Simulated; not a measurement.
Consider LaGaO3 (Pnma).

```xyz
20
Lattice="5.4859 0.0000 0.0000 0.0000 7.7642 0.0000 0.0000 0.0000 5.5140" Properties=species:S:1:pos:R:3 pbc="T T T"
La    5.3762    1.9411    0.0276
La    0.1097    5.8232    5.4864
La    2.8527    5.8232    2.7845
La    2.6332    1.9411    2.7294
Ga    0.0000    0.0000    2.7570
Ga    0.0000    3.8821    2.7570
Ga    2.7429    0.0000    0.0000
Ga    2.7429    3.8821    0.0000
O     2.8143    1.9411    5.1225
O     2.6716    5.8232    0.3915
O     5.4146    5.8232    2.3655
O     0.0713    1.9411    3.1485
O     3.9663    0.2849    1.5494
O     1.5196    4.1671    3.9645
O     4.2625    7.4793    4.3064
O     1.2234    3.5972    1.2076
O     1.5196    7.4793    3.9645
O     3.9663    3.5972    1.5494
O     1.2234    0.2849    1.2076
O     4.2625    4.1671    4.3064
```

The cell and positions come from the Crystallography Open Database and are kept as given unless a step says otherwise. Spin-orbit coupling is left out unless a run names it.

Gaps computed with an electronic-structure code without a self-energy: LDA 3.65 eV.

Question: Estimate the G0W0@LDA gap with 4×2×4 mesh, 2910 empty bands, screening to 310 eV, hard PAW files.

About 5.48 eV: on its mesh the run moves the gap from 3.65 eV by +1.83 eV. Bands and cutoff are finite, so the gap is not at the basis limit. The miss can reach some tenths of an eV and take either sign; the mesh is an error of its own. The 4×2×4 mesh is coarse for this cell (its supercell is 16 Å along the shortest edge). The RPA ε∞ on it, from the LDA start, is 4.87, 4.88 and 5.00; such meshes misread the long-range screening, most where the gap is narrow. Empty 4f levels lie among the conduction bands. Their place in the start is unsure; it enters the screening, and the edge itself where they lie low. The many-body steps are scalar-relativistic: spin-orbit coupling is not in them.

What the underlying runs cost (LDA, LaGaO3, 20 atoms), all on 1 × NVIDIA GB200 with 16 threads of Arm Neoverse V2, shared host:

| run | k-mesh | cutoff | empty bands | screening cutoff | frequencies | wall time |
| --- | --- | --- | --- | --- | --- | --- |
| SCF and bands | 4×4×4 | 420 eV | – | – | – | 2.8 s |
| G0W0 | 4×2×4 | 1020 eV | 2910 | 310 eV | contour deformation | 8.1 min |

[Paths, hosts, dates, memory and timing lines, banners, echoed tables and standing remarks are left out of the program output.]

[Logs are printed without paths, hosts, clocks, repeated set-up lines and the standing remarks that a program may print on its own settings, such as how far it seeks lower states.]

[Runs of the session that timed out or met a known fault of the program may be left out.]

[Cells called generated may have been cut or substituted from an entry of the Crystallography Open Database or the Materials Project.]

[Hosts, paths, dates, database ids (printed as entryN), source tags and the programs' standing remarks are cut or masked in the printed files.]
